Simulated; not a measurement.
## K_Al in SrAl2S4 (Cccm), charge 0

Aim: the structure, spin and electronic states of K_Al in SrAl2S4 (Cccm) with charge 0. The model is a cell of 56 host atoms with 1 Al taken out and 1 K put in.

Method: plane-wave PAW DFT, PBEsol; relaxation and single points of a defect supercell.

### Step 1. The starting structure

The cell holds 56 atoms: 8 Sr, 15 Al, 1 K and 32 S. Its edges and angles: a = 14.695 Å, b = 11.978 Å, c = 11.937 Å, α = 75.8°, β = 52.2°, γ = 52.0°. It derives from SrAl2S4 (space group Cccm). Nearest the centre at fractional (0.619, 0.381, 0.620): K12 at 0.00 Å, S31 at 2.25 Å, S54 at 2.27 Å, S48 at 2.27 Å, S28 at 2.29 Å, Al14 at 2.95 Å, Al15 at 2.98 Å, S26 at 3.71 Å.

Screening for the image-charge correction: ε∞ = (5.15, 4.65, 4.64), ε0 = (9.32, 8.46, 7.92), from a response run on this crystal (DFPT, PBEsol) at that run's own cell.

The cell's shortest repeat is 11.8 Å.

The total moment is held at 2 μB.

### Step 2. Relaxing the atoms, PBEsol

Each atom starts 0.05 Å or so off its site in a random direction: a symmetric start keeps its symmetry, and would miss off-centre moves and Jahn–Teller distortions. Forces are taken at one point at (¼, ¼, ¼). The moment is locked at 2 μB to get this spin state; other moments, where tried, are runs of their own.

q0_M2.relax/input.yaml

```yaml
crystal:
  lattice:
    - [0.0, 10.36681709, 10.41477452]
    - [5.91708563, 0.0, 10.41477452]
    - [5.91708563, 10.36681709, 0.0]
  atoms:
    - { symbol: Sr, position: [0.375, 0.875, 0.125] }
    - { symbol: Sr, position: [0.375, 0.875, 0.625] }
    - { symbol: Sr, position: [0.875, 0.375, 0.125] }
    - { symbol: Sr, position: [0.875, 0.375, 0.625] }
    - { symbol: Sr, position: [0.125, 0.625, 0.375] }
    - { symbol: Sr, position: [0.125, 0.625, 0.875] }
    - { symbol: Sr, position: [0.625, 0.125, 0.375] }
    - { symbol: Sr, position: [0.625, 0.125, 0.875] }
    - { symbol: Al, position: [0.11860939, 0.88139061, 0.11981368] }
    - { symbol: Al, position: [0.11860939, 0.88139061, 0.61981368] }
    - { symbol: Al, position: [0.61860939, 0.38139061, 0.11981368] }
    - { symbol: Al, position: [0.61860939, 0.38139061, 0.61981368] }
    - { symbol: Al, position: [0.38139061, 0.61860939, 0.38018632] }
    - { symbol: Al, position: [0.38139061, 0.61860939, 0.88018632] }
    - { symbol: Al, position: [0.88139061, 0.11860939, 0.38018632] }
    - { symbol: Al, position: [0.88139061, 0.11860939, 0.88018632] }
    - { symbol: Al, position: [0.36981368, 0.13018632, 0.36860939] }
    - { symbol: Al, position: [0.36981368, 0.13018632, 0.86860939] }
    - { symbol: Al, position: [0.86981368, 0.63018632, 0.36860939] }
    - { symbol: Al, position: [0.86981368, 0.63018632, 0.86860939] }
    - { symbol: Al, position: [0.13018632, 0.36981368, 0.13139061] }
    - { symbol: Al, position: [0.13018632, 0.36981368, 0.63139061] }
    - { symbol: Al, position: [0.63018632, 0.86981368, 0.13139061] }
    - { symbol: Al, position: [0.63018632, 0.86981368, 0.63139061] }
    - { symbol: S, position: [0.32363615, 0.67636385, 0.09106717] }
    - { symbol: S, position: [0.32363615, 0.67636385, 0.59106717] }
    - { symbol: S, position: [0.82363615, 0.17636385, 0.09106717] }
    - { symbol: S, position: [0.82363615, 0.17636385, 0.59106717] }
    - { symbol: S, position: [0.17636385, 0.82363615, 0.40893283] }
    - { symbol: S, position: [0.17636385, 0.82363615, 0.90893283] }
    - { symbol: S, position: [0.67636385, 0.32363615, 0.40893283] }
    - { symbol: S, position: [0.67636385, 0.32363615, 0.90893283] }
    - { symbol: S, position: [0.34106717, 0.15893283, 0.07363615] }
    - { symbol: S, position: [0.34106717, 0.15893283, 0.57363615] }
    - { symbol: S, position: [0.84106717, 0.65893283, 0.07363615] }
    - { symbol: S, position: [0.84106717, 0.65893283, 0.57363615] }
    - { symbol: S, position: [0.15893283, 0.34106717, 0.42636385] }
    - { symbol: S, position: [0.15893283, 0.34106717, 0.92636385] }
    - { symbol: S, position: [0.65893283, 0.84106717, 0.42636385] }
    - { symbol: S, position: [0.65893283, 0.84106717, 0.92636385] }
    - { symbol: S, position: [0.41743096, 0.91743096, 0.33256904] }
    - { symbol: S, position: [0.41743096, 0.91743096, 0.83256904] }
    - { symbol: S, position: [0.91743096, 0.41743096, 0.33256904] }
    - { symbol: S, position: [0.91743096, 0.41743096, 0.83256904] }
    - { symbol: S, position: [0.08256904, 0.08256904, 0.16743096] }
    - { symbol: S, position: [0.08256904, 0.08256904, 0.66743096] }
    - { symbol: S, position: [0.58256904, 0.58256904, 0.16743096] }
    - { symbol: S, position: [0.58256904, 0.58256904, 0.66743096] }
    - { symbol: S, position: [0.08256904, 0.58256904, 0.16743096] }
    - { symbol: S, position: [0.08256904, 0.58256904, 0.66743096] }
    - { symbol: S, position: [0.58256904, 0.08256904, 0.16743096] }
    - { symbol: S, position: [0.58256904, 0.08256904, 0.66743096] }
    - { symbol: S, position: [0.41743096, 0.41743096, 0.33256904] }
    - { symbol: S, position: [0.41743096, 0.41743096, 0.83256904] }
    - { symbol: S, position: [0.91743096, 0.91743096, 0.33256904] }
    - { symbol: S, position: [0.91743096, 0.91743096, 0.83256904] }
  supercell: [1, 1, 1]
  defects: [{ substitution: { at: 11, symbol: K } }]
basis:
  ecutwfc: 420
  xc_grid: 2
hamiltonian:
  xc: pbesol
kpoints:
  mp_grid: { grid: [1, 1, 1], shift: [0.25, 0.25, 0.25] }
magnetization:
  spin_polarized: true
  initial_magnetization: 2
  spin_locking: { lock_magnetization: hard }
scf:
  occupations: { method: fixed }
  max_iter: 60
output:
  forces: true
  charged_corrections: { epsilon: [5.15, 4.65, 4.64], static_epsilon: [9.32, 8.46, 7.92] }
relax:
  f_tol: 0.02
  max_steps: 80
  random_displacement: { amplitude: 0.05, seed: 8578 }
checkpoint:
  write: "../q0_M2.relax.run"
  compress: false
  write_wavefunctions: true
  write_every: 100000
```

Run with:

```console
$ dft run input.yaml --threads 4 --pin off --max-ram 7536MiB --backend cpu --events-out ev --progress --plain --runs-dir out
```

Numbers of over 12 decimals in the logs are rounded to 6 here.

Log:

```text
[... repeated set-up lines and file paths are left out, and long positions are rounded to six places ...]
Engine: dft, aarch64-unknown-linux-gnu
Pseudopotentials: kind: paw
Pseudopotential: Sr, paw, valence charge 10, recommended cutoff 420 eV (normal), Sr.paw
Pseudopotential: Al, paw, valence charge 3, recommended cutoff 420 eV (normal), Al.paw
Pseudopotential: K, paw, valence charge 9, recommended cutoff 420 eV (normal), K.paw
Pseudopotential: S, paw, valence charge 6, recommended cutoff 420 eV (normal), S.paw
Functional definition: PBEsol
  exchange = pbesol_x
  correlation = pbesol_c
Crystal: 56 atoms, lattice volume = 1277.713 Å³
Basis set: ecut = 420 eV, 24919 PW (Γ), exchange–correlation on 200×162×160 points (8 copies of the dense FFT grid, shifted against one another)
Bands: 220, of which v1, the nominal top of the filled ones, is band 163 counted from 1 (162 counted from 0)
Symmetry: 1 space group operations
k-points: 1
Non-local potential: Sr, projectors of the file, l = 0: 3, l = 1: 2, l = 2: 2
Non-local potential: Al, projectors of the file, l = 0: 2, l = 1: 2, l = 2: 1
Non-local potential: K, projectors of the file, l = 0: 3, l = 1: 2, l = 2: 2
Non-local potential: S, projectors of the file, l = 0: 2, l = 1: 2, l = 2: 2
PAW form: soft (Blöchl's): semilocal exchange-correlation on the pseudo side does not see the compensation charge
PAW frozen core: Sr, regenerated for the run's functional, and the local potential with it (the file was generated under x = pbe(κ = 0.804, μ = 0.219515), c = pbe(β = 0.066725))
PAW frozen core: Al, regenerated for the run's functional, and the local potential with it (the file was generated under x = pbe(κ = 0.804, μ = 0.219515), c = pbe(β = 0.066725))
PAW frozen core: K, regenerated for the run's functional, and the local potential with it (the file was generated under x = pbe(κ = 0.804, μ = 0.219515), c = pbe(β = 0.066725))
PAW frozen core: S, regenerated for the run's functional, and the local potential with it (the file was generated under x = pbe(κ = 0.804, μ = 0.219515), c = pbe(β = 0.066725))
PAW one-centre angular grid: Sr, 110 points (default); XC on 64 Gauss nodes
PAW one-centre angular grid: Al, 110 points (default); XC on 64 Gauss nodes
PAW one-centre angular grid: K, 110 points (default); XC on 64 Gauss nodes
PAW one-centre angular grid: S, 110 points (default); XC on 64 Gauss nodes
Initial density: superposition of atomic densities (chi_scale 0.1, normalization cell, long waves kept (reshape's long-wave potential 0.15 eV rms))
Starting moments: Σ|m| = 2 μB on 56 of 56 sites
Initial wavefunctions: pseudopotential atomic-orbital guess
Functional: x = pbesol(κ = 0.804, μ = 0.123457), c = pbesol(β = 0.046)
SCF iter   1: F=—  HF=-65726.799228 eV  |F-HF|=—  |Δ(HF+E_count)|=         —  Δρ=2.02e-2 (↑1.96e-2 ↓2.02e-2)  dr2=5.43e1  dr2_m=4.26e-2  M=2.000 μB ∫|m|=2.019 μB  β_m=0.30  ethr=3.10e-3  ⟨swp⟩=11.0  Hψ=2307  notcnv=0  defer=105
preconditioner: auto → Resta (q_TF=auto, 2.173 Å⁻¹)  ε∞=4.0  [insulator: Δε(μ)=0.213 eV  Ē_g=9.692 eV  n_scr=192 (ndim 8)  ℏωp=16.7 eV  f_vac=0.000  ε∞_Penn≈4.0]
spin=Collinear: Resta preconditioning applied to the charge; magnetization (m = ρ↑ − ρ↓) channel mixes plain (no charge-response kernel on spin).
SCF iter   2: F=—  HF=-65717.455981 eV  |F-HF|=—  |Δ(HF+E_count)|=    9.34e0  Δρ=1.44e-2 (↑1.35e-2 ↓1.44e-2)  dr2=1.76e1  dr2_m=1.80e-1  M=2.000 μB ∫|m|=2.044 μB  β_m=0.48  ethr=3.10e-3  ⟨swp⟩=4.0  Hψ=748  notcnv=0  defer=110
SCF iter   3: F=—  HF=-65712.950694 eV  |F-HF|=—  |Δ(HF+E_count)|=    4.51e0  Δρ=1.11e-2 (↑5.70e-3 ↓1.11e-2)  dr2=7.00e0  dr2_m=2.60e-1  M=2.000 μB ∫|m|=2.114 μB  β_m=0.49  ethr=3.10e-3  ⟨swp⟩=3.5  Hψ=724  notcnv=0  defer=110
SCF iter   4: F=—  HF=-65711.979515 eV  |F-HF|=—  |Δ(HF+E_count)|=   9.71e-1  Δρ=7.11e-3 (↑3.08e-3 ↓7.11e-3)  dr2=2.80e0  dr2_m=1.04e-1  M=2.000 μB ∫|m|=2.126 μB  β_m=0.44  ethr=2.15e-3  ⟨swp⟩=4.0  Hψ=555  notcnv=0  defer=108
SCF iter   5: F=—  HF=-65711.728090 eV  |F-HF|=—  |Δ(HF+E_count)|=   2.51e-1  Δρ=5.51e-3 (↑1.66e-3 ↓5.51e-3)  dr2=1.21e0  dr2_m=8.07e-2  M=2.000 μB ∫|m|=2.144 μB  β_m=0.52  ethr=8.59e-4  ⟨swp⟩=3.5  Hψ=542  notcnv=0  defer=107
SCF iter   6: F=—  HF=-65711.726966 eV  |F-HF|=—  |Δ(HF+E_count)|=   1.12e-3  Δρ=4.97e-3 (↑9.54e-4 ↓4.97e-3)  dr2=1.02e0  dr2_m=6.50e-2  M=2.000 μB ∫|m|=2.125 μB  β_m=0.43  ethr=3.71e-4  ⟨swp⟩=3.0  Hψ=503  notcnv=0  defer=109
SCF iter   7: F=—  HF=-65711.710531 eV  |F-HF|=—  |Δ(HF+E_count)|=   1.64e-2  Δρ=4.58e-3 (↑6.37e-4 ↓4.58e-3)  dr2=8.29e-1  dr2_m=5.77e-2  M=2.000 μB ∫|m|=2.116 μB  β_m=0.37  ethr=3.13e-4  ⟨swp⟩=1.0  Hψ=339  notcnv=0  defer=109
SCF iter   8: F=—  HF=-65711.688787 eV  |F-HF|=—  |Δ(HF+E_count)|=   2.17e-2  Δρ=1.83e-3 (↑3.52e-4 ↓1.83e-3)  dr2=1.17e-1  dr2_m=9.09e-3  M=2.000 μB ∫|m|=2.110 μB  β_m=0.69  ethr=2.54e-4  ⟨swp⟩=1.0  Hψ=339  notcnv=0  defer=110
SCF iter   9: F=—  HF=-65711.750420 eV  |F-HF|=—  |Δ(HF+E_count)|=   6.16e-2  Δρ=5.03e-3 (↑2.09e-4 ↓5.03e-3)  dr2=9.04e-1  dr2_m=7.21e-2  M=2.000 μB ∫|m|=2.118 μB  β_m=0.48  ethr=3.59e-5  ⟨swp⟩=3.5  Hψ=693  notcnv=0  defer=110  recentre
SCF iter  10: F=—  HF=-65711.707280 eV  |F-HF|=—  |Δ(HF+E_count)|=   4.31e-2  Δρ=3.40e-3 (↑1.28e-4 ↓3.40e-3)  dr2=3.95e-1  dr2_m=3.29e-2  M=2.000 μB ∫|m|=2.105 μB  β_m=0.55  ethr=3.59e-5  ⟨swp⟩=3.0  Hψ=598  notcnv=0  defer=110
SCF iter  11: F=—  HF=-65711.705895 eV  |F-HF|=—  |Δ(HF+E_count)|=   1.38e-3  Δρ=2.96e-3 (↑1.20e-4 ↓2.96e-3)  dr2=3.16e-1  dr2_m=2.53e-2  M=2.000 μB ∫|m|=2.106 μB  β_m=0.46  ethr=3.59e-5  ⟨swp⟩=3.0  Hψ=558  notcnv=0  defer=110
SCF iter  12: F=—  HF=-65711.704151 eV  |F-HF|=—  |Δ(HF+E_count)|=   1.74e-3  Δρ=2.02e-3 (↑6.94e-5 ↓2.02e-3)  dr2=1.44e-1  dr2_m=1.18e-2  M=2.000 μB ∫|m|=2.107 μB  β_m=0.73  ethr=3.59e-5  ⟨swp⟩=1.5  Hψ=341  notcnv=0  defer=110
SCF iter  13: F=—  HF=-65711.702956 eV  |F-HF|=—  |Δ(HF+E_count)|=   1.19e-3  Δρ=2.94e-3 (↑4.67e-5 ↓2.94e-3)  dr2=3.22e-1  dr2_m=2.52e-2  M=2.000 μB ∫|m|=2.105 μB  β_m=0.56  ethr=3.59e-5  ⟨swp⟩=1.5  Hψ=340  notcnv=0  defer=110
SCF iter  14: F=—  HF=-65711.701386 eV  |F-HF|=—  |Δ(HF+E_count)|=   1.57e-3  Δρ=2.75e-3 (↑3.20e-5 ↓2.75e-3)  dr2=2.82e-1  dr2_m=2.21e-2  M=2.000 μB ∫|m|=2.103 μB  β_m=0.33  ethr=3.59e-5  ⟨swp⟩=1.0  Hψ=339  notcnv=0  defer=110
SCF iter  15: F=—  HF=-65711.701180 eV  |F-HF|=—  |Δ(HF+E_count)|=   2.06e-4  Δρ=3.35e-3 (↑1.30e-5 ↓3.35e-3)  dr2=4.12e-1  dr2_m=3.28e-2  M=2.000 μB ∫|m|=2.104 μB  β_m=0.27  ethr=3.59e-5  ⟨swp⟩=1.0  Hψ=339  notcnv=0  defer=110
[...]
[... the SCF cycles and remarks between the steps are left out from here to the last step ...]
relax step   2: F+E_penalty+E_count = -65714.30747733 eV  Δ(F+E_penalty+E_count) = -2.607e0 eV  max|allowed force component| = 2.461e0 eV/Å  Δτ_max = 0.1949 Å  (29 SCF iters, dr2 threshold 1.00e-4 eV, accepted)
relax step   3: F+E_penalty+E_count = -65715.60847241 eV  Δ(F+E_penalty+E_count) = -1.301e0 eV  max|allowed force component| = 1.199e0 eV/Å  Δτ_max = 0.1988 Å  (15 SCF iters, dr2 threshold 1.00e-4 eV, accepted)
relax step   4: F+E_penalty+E_count = -65716.19646110 eV  Δ(F+E_penalty+E_count) = -5.880e-1 eV  max|allowed force component| = 5.529e-1 eV/Å  Δτ_max = 0.1963 Å  (13 SCF iters, dr2 threshold 1.00e-4 eV, accepted)
relax step   5: F+E_penalty+E_count = -65716.44619838 eV  Δ(F+E_penalty+E_count) = -2.497e-1 eV  max|allowed force component| = 3.627e-1 eV/Å  Δτ_max = 0.1977 Å  (10 SCF iters, dr2 threshold 6.50e-5 eV, accepted)
relax step   6: F+E_penalty+E_count = -65716.56242510 eV  Δ(F+E_penalty+E_count) = -1.162e-1 eV  max|allowed force component| = 1.395e-1 eV/Å  Δτ_max = 0.1953 Å  (8 SCF iters, dr2 threshold 2.80e-5 eV, accepted)
relax step   7: F+E_penalty+E_count = -65716.61096582 eV  Δ(F+E_penalty+E_count) = -4.854e-2 eV  max|allowed force component| = 1.622e-1 eV/Å  Δτ_max = 0.2000 Å  (9 SCF iters, dr2 threshold 2.88e-6 eV, accepted)
relax step   8: F+E_penalty+E_count = -65716.62927888 eV  Δ(F+E_penalty+E_count) = -1.831e-2 eV  max|allowed force component| = 9.355e-2 eV/Å  Δτ_max = 0.1757 Å  (7 SCF iters, dr2 threshold 3.89e-6 eV, accepted)
relax step   9: F+E_penalty+E_count = -65716.64307778 eV  Δ(F+E_penalty+E_count) = -1.380e-2 eV  max|allowed force component| = 9.129e-2 eV/Å  Δτ_max = 0.1216 Å  (7 SCF iters, dr2 threshold 2.91e-6 eV, accepted)
relax step  10: F+E_penalty+E_count = -65716.65874445 eV  Δ(F+E_penalty+E_count) = -1.567e-2 eV  max|allowed force component| = 9.127e-2 eV/Å  Δτ_max = 0.1909 Å  (8 SCF iters, dr2 threshold 2.77e-6 eV, accepted)
relax step  11: F+E_penalty+E_count = -65716.66760216 eV  Δ(F+E_penalty+E_count) = -8.858e-3 eV  max|allowed force component| = 8.134e-2 eV/Å  Δτ_max = 0.1342 Å  (7 SCF iters, dr2 threshold 7.93e-6 eV, accepted)
relax step  12: F+E_penalty+E_count = -65716.67082210 eV  Δ(F+E_penalty+E_count) = -3.220e-3 eV  max|allowed force component| = 3.054e-2 eV/Å  Δτ_max = 0.0302 Å  (6 SCF iters, dr2 threshold 5.26e-6 eV, accepted)
relax step  13: F+E_penalty+E_count = -65716.67180443 eV  Δ(F+E_penalty+E_count) = -9.823e-4 eV  max|allowed force component| = 2.492e-2 eV/Å  Δτ_max = 0.0143 Å  (8 SCF iters, accepted)
relax step  14: F+E_penalty+E_count = -65716.67189077 eV  Δ(F+E_penalty+E_count) = -8.634e-5 eV  max|allowed force component| = 2.744e-2 eV/Å  Δτ_max = 0.0075 Å  (7 SCF iters, accepted)
relax step  15: F+E_penalty+E_count = -65716.67202789 eV  Δ(F+E_penalty+E_count) = -1.371e-4 eV  max|allowed force component| = 4.308e-3 eV/Å  Δτ_max = 0.0051 Å  (6 SCF iters, dr2 threshold 5.01e-7 eV, accepted)
iter 1 solved again at ethr=3.47e-12 eV; its pass at ethr=3.10e-3 eV (dr2=1.13e-8 eV) is discarded
SCF iter   1: F=—  HF=-65716.672028 eV  |F-HF|=—  |Δ(HF+E_count)|=         —  Δρ=4.34e-7 (↑4.29e-7 ↓4.34e-7)  dr2=1.12e-8  dr2_m=1.29e-10  M=2.000 μB ∫|m|=2.135 μB  β_m=0.30  ethr=3.47e-12  ⟨swp⟩=2.0  Hψ=1166  notcnv=0  defer=102
SCF iter   2: F=-65716.672028 eV  HF=-65716.672028 eV  |F-HF|=4.86e-9  |Δ(HF+E_count)|=   2.82e-9  Δρ=3.28e-7 (↑3.26e-7 ↓3.28e-7)  dr2=6.59e-9  dr2_m=7.78e-11  M=2.000 μB ∫|m|=2.135 μB  ethr=3.43e-12  ⟨swp⟩=2.0  Hψ=665  notcnv=0
SCF 16 converged in 2 iterations: F = -65716.672028 eV  dr2 = 6.59e-9
relax step  16: F+E_penalty+E_count = -65716.67202789 eV  Δ(F+E_penalty+E_count) = -1.543e-9 eV  max|allowed force component| = 4.310e-3 eV/Å  Δτ_max = 0.0000 Å  (2 SCF iters, accepted)
NSCF: frozen V_eff on 1 k-points
the band table was solved once a step of the walk had ended and its energy, with any forces and stress, was formed, with the checks that follow a solve (2411 applications of the Hamiltonian). They found nothing against the state; [...]
SCF converged after 2 iterations
Magnetization: 2.0000 μB (164.0000 up, 162.0000 down)
Absolute magnetization: 2.1330 μB (∫|ρ↑−ρ↓|, with the PAW one-centre terms)
Spin contamination: 0.0040 ħ² per cell (⟨S²⟩ above its minimum at these occupations)
Per-site moments (μB) at R_I (Å): [(0.000189797, 1.228368), (0.00159475, 1.243026), (0.000550976, 1.184036), [... 53 left out ...]
Free energy (F): -65716.672028 eV
Harris-Foulkes:  -65716.672028 eV  (|F-HF|=4.86e-9)
Internal energy: -65716.672028 eV  (E = F + TS)
E sigma→0 (E₀):  -65716.672028 eV
Fermi energy:    4.915903 (↑ 4.914703, ↓ 4.915903) eV
--- Per-component energies (eV) ---
  E_band       = -1045.760651
  E_kinetic    = 6019.779093
  E_local      = -10772.203275  (includes V_loc(G=0)·N_el)
  E_nonlocal   = 2708.005426
  E_hartree    = 3148.244084
  E_xc         = -5197.060336
  E_vxc        = -4719.482553  (∫ρ·V_xc dr)
  E_paw        = -47434.817815  (= ΣΔE_a)
  E_vpaw       = -578.347635  (= ΣTr[D̂ρ^β])
  E_aug_tail   = -0.000001  (compensation charges beyond the density's cutoff)
  E_ewald      = -14192.071332
  E_core_change = 3.452128  (= ΣΔE_core)
  E_smearing   = -0.000000  (= −TS)
  E_closure    = -0.000000  (closes the sum)
  Σ components = -65716.672028   (vs F -65716.672028, Δ=0.00e0)
--- Forces (eV/Å), atoms counted from 1 ---
  atom   1  Sr    -0.00003324    -0.00021895    -0.00004074
  atom   2  Sr     0.00057967     0.00002503    -0.00031986
  [... 1 atom left out ...]
  atom   4  Sr    -0.00072456    -0.00066514     0.00053696
  [... 3 atoms left out ...]
  atom   8  Sr     0.00025082    -0.00063372     0.00131230
  [... 3 atoms left out ...]
  atom  12  K     -0.00101863    -0.00147393    -0.00000772
  [... 1 atom left out ...]
  atom  14  Al     0.00267780    -0.00430995     0.00122757
  atom  15  Al     0.00313640     0.00032416     0.00004606
  [... 10 atoms left out ...]
  atom  26  S     -0.00321555    -0.00246393    -0.00009637
  [... 1 atom left out ...]
  atom  28  S     -0.00095033    -0.00010703    -0.00058495
  [... 2 atoms left out ...]
  atom  31  S      0.00191964     0.00120639    -0.00098196
  [... 16 atoms left out ...]
  atom  48  S     -0.00061214     0.00203566     0.00086776
  [... 5 atoms left out ...]
  atom  54  S     -0.00171765     0.00269989     0.00084128
  [... 2 atoms left out ...]
  max |Σ_I F_I| component: 2.96e-5 eV/Å
--- Band table (eV) ---
  k-point 0 ↑: bands = ["-29.1263", "-29.0636", "-28.9821", "-28.9272", [... 212 left out ...] "10.7589", "10.8319", "10.8730", "10.9297"]
  k-point 0 ↓: bands = ["-29.1269", "-29.0633", "-28.9820", "-28.9271", [... 212 left out ...] "10.7768", "10.8509", "10.8901", "10.9443"]
--- Relaxed structure (16 steps of the walk, 16 accepted, 0 SCFs on fresh bases) ---
  F+E_penalty+E_count = -65716.67202789 eV   max|allowed force component| = 4.310e-3 eV/Å
  atoms:
    - { symbol: Sr, position: [0.380022, 0.874993, 0.124175] }
    - { symbol: Sr, position: [0.377265, 0.869723, 0.629835] }
    [... 1 atom left out ...]
    - { symbol: Sr, position: [0.862167, 0.375291, 0.623534] }
    [... 3 atoms left out ...]
    - { symbol: Sr, position: [0.626956, 0.128216, 0.871022] }
    [... 3 atoms left out ...]
    - { symbol: K, position: [0.528062, 0.394724, 0.622892] }
    [... 1 atom left out ...]
    - { symbol: Al, position: [0.384748, 0.624945, 0.888750] }
    - { symbol: Al, position: [0.898242, 0.106248, 0.377912] }
    [... 10 atoms left out ...]
    - { symbol: S, position: [0.316238, 0.681288, 0.596379] }
    [... 1 atom left out ...]
    - { symbol: S, position: [0.821762, 0.172995, 0.590874] }
    [... 2 atoms left out ...]
    - { symbol: S, position: [0.733508, 0.276992, 0.335356] }
    [... 16 atoms left out ...]
    - { symbol: S, position: [0.574566, 0.587368, 0.675224] }
    [... 5 atoms left out ...]
    - { symbol: S, position: [0.365437, 0.443458, 0.925090] }
    [... 2 atoms left out ...]
```

The job ended after 7.6 min (4 threads of Arm Neoverse V1, shared host; peak memory 3.2 GiB).

The steps of the relaxation:

| step | energy less that of the first step (eV) | largest force component (eV/Å) |
| --- | --- | --- |
| 1 | 0.0000 | 4.2371 |
| 2 | -2.6072 | 2.4609 |
| 3 | -3.9082 | 1.1988 |
| 4 | -4.4962 | 0.5529 |
| 5 | -4.7459 | 0.3627 |
| 6 | -4.8622 | 0.1395 |
| 7 | -4.9107 | 0.1622 |
| 8 | -4.9290 | 0.0936 |
| 9 | -4.9428 | 0.0913 |
| 10 | -4.9585 | 0.0913 |
| 11 | -4.9673 | 0.0813 |
| 12 | -4.9706 | 0.0305 |
| 13 | -4.9715 | 0.0249 |
| 14 | -4.9716 | 0.0274 |
| 15 | -4.9718 | 0.0043 |
| 16 | -4.9718 | 0.0043 |

The atoms that moved most (Å, from the sites as typed, ahead of the random displacement):

| atom | dx | dy | dz | length |
| --- | --- | --- | --- | --- |
| K12 | 0.098 | -0.908 | -0.805 | 1.217 |
| S54 | 0.702 | 0.419 | -0.271 | 0.862 |
| S31 | -0.710 | -0.171 | 0.109 | 0.739 |
| Sr3 | -0.168 | -0.015 | 0.154 | 0.228 |
| Sr6 | 0.199 | 0.010 | 0.021 | 0.201 |
| Sr4 | -0.006 | -0.149 | -0.131 | 0.199 |
| Sr7 | -0.188 | -0.007 | -0.050 | 0.195 |
| Al14 | 0.089 | 0.123 | 0.101 | 0.182 |

The largest force component ends at 0.0043 eV/Å, within the tolerance of 0.02 eV/Å. The energy fell by 4.97 eV, counted from the randomly displaced start.

Neighbours of K12 at the end:

| atom | distance (Å) |
| --- | --- |
| S31 | 2.704 |
| S54 | 2.795 |
| S26 | 3.013 |
| S48 | 3.059 |
| S28 | 3.190 |
| S52 | 3.244 |
| Al14 | 3.324 |
| Al15 | 3.517 |

[end of part 1 of 2]

[Logs are printed without paths, hosts, clocks, repeated set-up lines and the standing remarks that a program may print on its own settings, such as how far it seeks lower states.]

[Hosts, paths, dates, database ids (printed as entryN), source tags and the programs' standing remarks are cut or masked in the printed files.]

[A defect's name tells the site on which it was built; relaxed atoms can leave that site.]

[For some hosts the program warned that the k-mesh of the response run may be too coarse for force constants and the static dielectric constant; such warnings are not shown here.]
